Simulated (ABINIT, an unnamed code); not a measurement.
# LiCl (P6_3mc): G0W0 on several meshes in ABINIT, part 2 of 2

Wanted: mesh dependence and cost of G0W0 for LiCl (P6_3mc).

ABINIT 10.8.3; LDA and many-body steps on it, plane waves. Known limits of the many-body steps: not at the basis limit; coarse k mesh.

So far. Step 4 (3×3×2): The gap on the mesh goes from 5.52 eV to 8.52 eV, a correction of +3.00 eV. Step 5 (Empty states on the mesh, 6×6×4 mesh, 96 bands): On this mesh the gap is 5.518 eV.

## Step 6: Screening, 6×6×4 mesh, 88 bands, screening to 114.3 eV

This step: RPA screening on LDA, plane waves, norm-conserving pseudopotentials.

run.abi reads:

```
acell 3*1.0 Angstrom
rprim 
  3.924882208329 0.000000000018 0.000000000000
  -1.962441104180 3.399047699266 0.000000000000
  0.000000000000 0.000000000000 6.357161000000
ntypat 2
znucl 3 17
natom 4
typat 1 1 2 2
xred 
  0.666666666667 0.333333333333 0.876017000000
  0.333333333333 0.666666666667 0.376017000000
  0.666666666667 0.333333333333 0.498984000000
  0.333333333333 0.666666666667 0.998984000000
pp_dirpath "pseudos"
pseudos "Li.upf, Cl.upf"
ecut 33
ngkpt 6 6 4
nshiftk 1
shiftk 0 0 0
kptopt 1
chksymbreak 0
istwfk *1
occopt 1
irdwfk 1
optdriver 3
nband 88
ecuteps 4.2
inclvkb 2
awtr 1
symchi 1
indata_prefix "in"
outdata_prefix "out"
tmpdata_prefix "tmp"
```

The run is started by

```sh
$ OMP_NUM_THREADS=1 mpirun -n 4 abinit run.abi > log
```

Numbers of over 12 decimals in the logs are rounded to 6 here.

Output:

```text
.Version 10.8.3 of ABINIT. v10.8.2 released Aug 2026.

 Symmetries : space group P6_3 m c (#186); Bravais hP (primitive hexag.)
[... echo of the input left out ...]
== DATASET  1 ==================================================================
-   mpi_nproc: 4, omp_nthreads: 1 (-1 if OMP is not activated)

--- !DatasetInfo
iteration_state: {dtset: 1, }
dimensions: {natom: 4, nkpt: 21, mband: 88, nsppol: 1, nspinor: 1, nspden: 1, mpw: 5228, }
cutoff_energies: {ecut:  33.0, pawecutdg:  -1.0, }
electrons: {nelect:   2.00000000E+01, charge:   0.00000000E+00, occopt:   1.00000000E+00, tsmear:   1.00000000E-02, }

 SCREENING: Calculation of the susceptibility and dielectric matrices

 Based on a program developped by R.W. Godby, V. Olevano, G. Onida, and L. Reining.
 Incorporated in ABINIT by V. Olevano, G.-M. Rignanese, and M. Torrent.
.Using double precision arithmetic ; gwpc =  8

[... cell and pseudopotentials left out ...]
--------------------------------------------------------------------------------

 ==== K-mesh for the wavefunctions ====
 Number of points in the irreducible wedge :    21
[... list of points left out ...]
 Together with 12 symmetry operations and time-reversal symmetry
 yields   144 points in the full Brillouin Zone.

 ==== Q-mesh for the screening function ====
 Number of points in the irreducible wedge :    21
[... list of points left out ...]
 Together with 12 symmetry operations and time-reversal symmetry
 yields   144 points in the full Brillouin Zone.

 setmesh: FFT mesh size selected  =    30x   30x   48
          total number of points  =        43200

 vcoul_init : cutoff-mode = AUXILIARY_FUNCTION
 q-points for optical limit:   1
     1)      0.000010    0.000020    0.000030

- screening: taking advantage of time-reversal symmetry
- Maximum band index for partially occupied states nbvw = 10
- Remaining bands to be divided among processors   nbcw = 78
- Number of bands treated by each node ~19

 Number of electrons calculated from density =   20.0000; Expected =   20.0000
 average of density, n =  0.034945
 r_s =    1.8975
 omega_plasma =   18.0322 [eV]

 calculating chi0 at frequencies [eV] :
  1    0.000000E+00    0.000000E+00
  2    0.000000E+00    1.803220E+01

--------------------------------------------------------------------------------
  q-point number  1        q = ( 0.000000, 0.000000, 0.000000) [r.l.u.]
--------------------------------------------------------------------------------
[... chi0 elements left out ...]
 For q-point:  0.000010 0.000020 0.000030
  dielectric constant =   2.3693
  dielectric constant without local fields =   2.8143

  Average fulfillment of the sum rule on Im[epsilon] for q-point    1 :     64.50  [%]
[... wings left out ...]
  q-point number  2        q = ( 0.166667, 0.000000, 0.000000) [r.l.u.]
--------------------------------------------------------------------------------
[... chi0 elements left out ...]
  Average fulfillment of the sum rule on Im[epsilon] for q-point    2 :     74.52  [%]

 [... 19 further q-points ...]
```

Hardware: 4 MPI ranks of Arm Neoverse V1, shared host.

This step gave:

```
ε∞ with local fields, on this mesh, along the program's q direction : 2.369
the same without local fields                                       : 2.814
plasma frequency                                                    : 18.03 eV
plane waves in the screening matrix                                 : 245
```

## Step 7: 6×6×4

This step: G0W0 on LDA, plane waves, norm-conserving pseudopotentials.

run.abi: that of step 6 with these lines changed.

```diff
@@ -25,8 +25,15 @@
 irdwfk 1
-optdriver 3
+optdriver 4
 nband 88
+gwcalctyp 0
+ecutsigx 33
+symsigma 1
+nkptgw 1
+kptgw 
+  0.0000000000 0.0000000000 0.0000000000
+bdgw 
+  8 12
 ecuteps 4.2
-inclvkb 2
-awtr 1
-symchi 1
+irdscr 1
+ppmodel 1
 indata_prefix "in"
```

Output:

```text
.Version 10.8.3 of ABINIT. v10.8.2 released Aug 2026.

 Symmetries : space group P6_3 m c (#186); Bravais hP (primitive hexag.)
[... echo of the input left out ...]
== DATASET  1 ==================================================================
-   mpi_nproc: 4, omp_nthreads: 1 (-1 if OMP is not activated)

--- !DatasetInfo
iteration_state: {dtset: 1, }
dimensions: {natom: 4, nkpt: 21, mband: 88, nsppol: 1, nspinor: 1, nspden: 1, mpw: 5228, }
cutoff_energies: {ecut:  33.0, pawecutdg:  -1.0, }
electrons: {nelect:   2.00000000E+01, charge:   0.00000000E+00, occopt:   1.00000000E+00, tsmear:   1.00000000E-02, }

 SIGMA: Calculation of the GW corrections

 Based on a program developped by R.W. Godby, V. Olevano, G. Onida, and L. Reining.
 Incorporated in ABINIT by V. Olevano, G.-M. Rignanese, and M. Torrent.
.Using double precision arithmetic ; gwpc =  8

[... cell and pseudopotentials left out ...]
--------------------------------------------------------------------------------

 ==== K-mesh for the wavefunctions ====
 Number of points in the irreducible wedge :    21
[... list of points left out ...]
 Together with 12 symmetry operations and time-reversal symmetry
 yields   144 points in the full Brillouin Zone.

 ==== Q-mesh for screening function ====
 Number of points in the irreducible wedge :    21
[... list of points left out ...]
 Together with 12 symmetry operations and time-reversal symmetry
 yields   144 points in the full Brillouin Zone.

 vcoul_init : cutoff-mode = AUXILIARY_FUNCTION
 q-points for optical limit:   1
     1)      0.000010    0.000020    0.000030
 setmesh: FFT mesh size selected  =    36x   36x   64
          total number of points  =        82944

 Number of electrons calculated from density =   20.0000; Expected =   20.0000
[...]
number of q-points in IBZ                          21
 number of symmetry operations                      12
 number of k-points in BZ                          144
 number of q-points in BZ                          144
 number of frequencies for dSigma/dE                 9
 frequency step for dSigma/dE [eV]                0.25
 number of omega for Sigma on real axis              0
 max omega for Sigma on real axis  [eV]           0.00
 zcut for avoiding poles [eV]                     0.10

 EPSILON^-1 parameters (SCR file):
 dimension of the eps^-1 matrix on file            245
 dimension of the eps^-1 matrix used               245
 number of plane-waves for wavefunctions          5203
 number of bands                                    88
 number of q-points in IBZ                          21
 number of frequencies                               2
 number of real frequencies                          1
 number of imag frequencies                          1

 matrix elements of self-energy operator (all in [eV])

 Perturbative Calculation

--- !SelfEnergy_ee
iteration_state: {dtset: 1, }
kpoint     : [   0.000,    0.000,    0.000, ]
spin       : 1
KS_gap     :    5.518
QP_gap     :    8.595
Delta_QP_KS:    3.077
data: !SigmaeeData |
     Band     E0 <VxcDFT>   SigX SigC(E0)      Z dSigC/dE  Sig(E)    E-E0       E
        8  -1.808 -14.291 -18.871   2.259   0.806  -0.240 -16.162  -1.871  -3.680
        9  -1.808 -14.291 -18.871   2.259   0.806  -0.240 -16.162  -1.871  -3.680
       10  -1.790 -14.303 -18.866   2.264   0.806  -0.240 -16.157  -1.854  -3.643
       11   3.728  -7.880  -3.601  -2.854   0.859  -0.165  -6.657   1.224   4.952
       12   6.014  -8.467  -3.746  -2.953   0.855  -0.170  -6.956   1.512   7.526

== END DATASET(S) ==============================================================
================================================================================

 -outvars: echo values of variables after computation  --------
           etotal      0.0000000000E+00
            nband          88
             nkpt          21
          spgroup         186
 [... the other variables as echoed above ...]

 Calculation completed.
```

Numbers from this step:

* G0W0 gap on the points computed: 8.595 eV
* starting gap on the mesh: 5.518 eV
* k of the valence top: 0, 0, 0
* k of the conduction bottom: 0, 0, 0
* Z at the valence top: 0.806
* Z at the conduction bottom: 0.859
* least direct G0W0 gap on the computed points: 8.595 eV

Against G0W0 in ABINIT (3×3×2 mesh, 88 bands, screening to 114.3 eV, Godby-Needs plasmon pole), the gap moves by +0.078 eV.

## Step 8: Side by side

```tsv
run	mesh	bands	screening cutoff (eV)	DFT gap (eV)	gap on the mesh (eV)	direct (eV)	ε∞ used
3×3×2	3×3×2	88	114.3	5.518	8.517	8.517	2.44
6×6×4	6×6×4	88	114.3	5.518	8.595	8.595	2.37
```

## Step 9: Outcome

```
3×3×2        : 8.517 eV
6×6×4        : 8.595 eV
known limits : not at the basis limit; coarse k mesh
```

6×6×4: +0.078 eV against 3×3×2. Bands and cutoff are finite, so the gap is not at the basis limit. The miss can reach some tenths of an eV and take either sign; the mesh is an error of its own. In the G0W0 runs levels were corrected at 1 k point alone, so a gap called «on the mesh» is the least over those, and an edge elsewhere would be missed. The 3×3×2 mesh is coarse for this cell, which bears on the long-range parts of exchange and screening.

[Paths, hosts, dates, memory and timing lines, banners, echoed tables and standing remarks are left out of the program output.]

[Logs are printed without paths, hosts, clocks, repeated set-up lines and the standing remarks that a program may print on its own settings, such as how far it seeks lower states.]

[Runs of the session that timed out or met a known fault of the program may be left out.]

[Hosts, paths, dates, database ids (printed as entryN), source tags and the programs' standing remarks are cut or masked in the printed files.]

[G0W0 gaps are taken among the corrected bands and points alone; a level outside them can change the order at an edge.]

[Where the unnamed code stands beside ABINIT at settings called matched, ABINIT's density can come from a denser mesh and the files from another edition; pairs whose starting gaps differed by over 0.03 eV were left out, so agreement reads better than it is.]
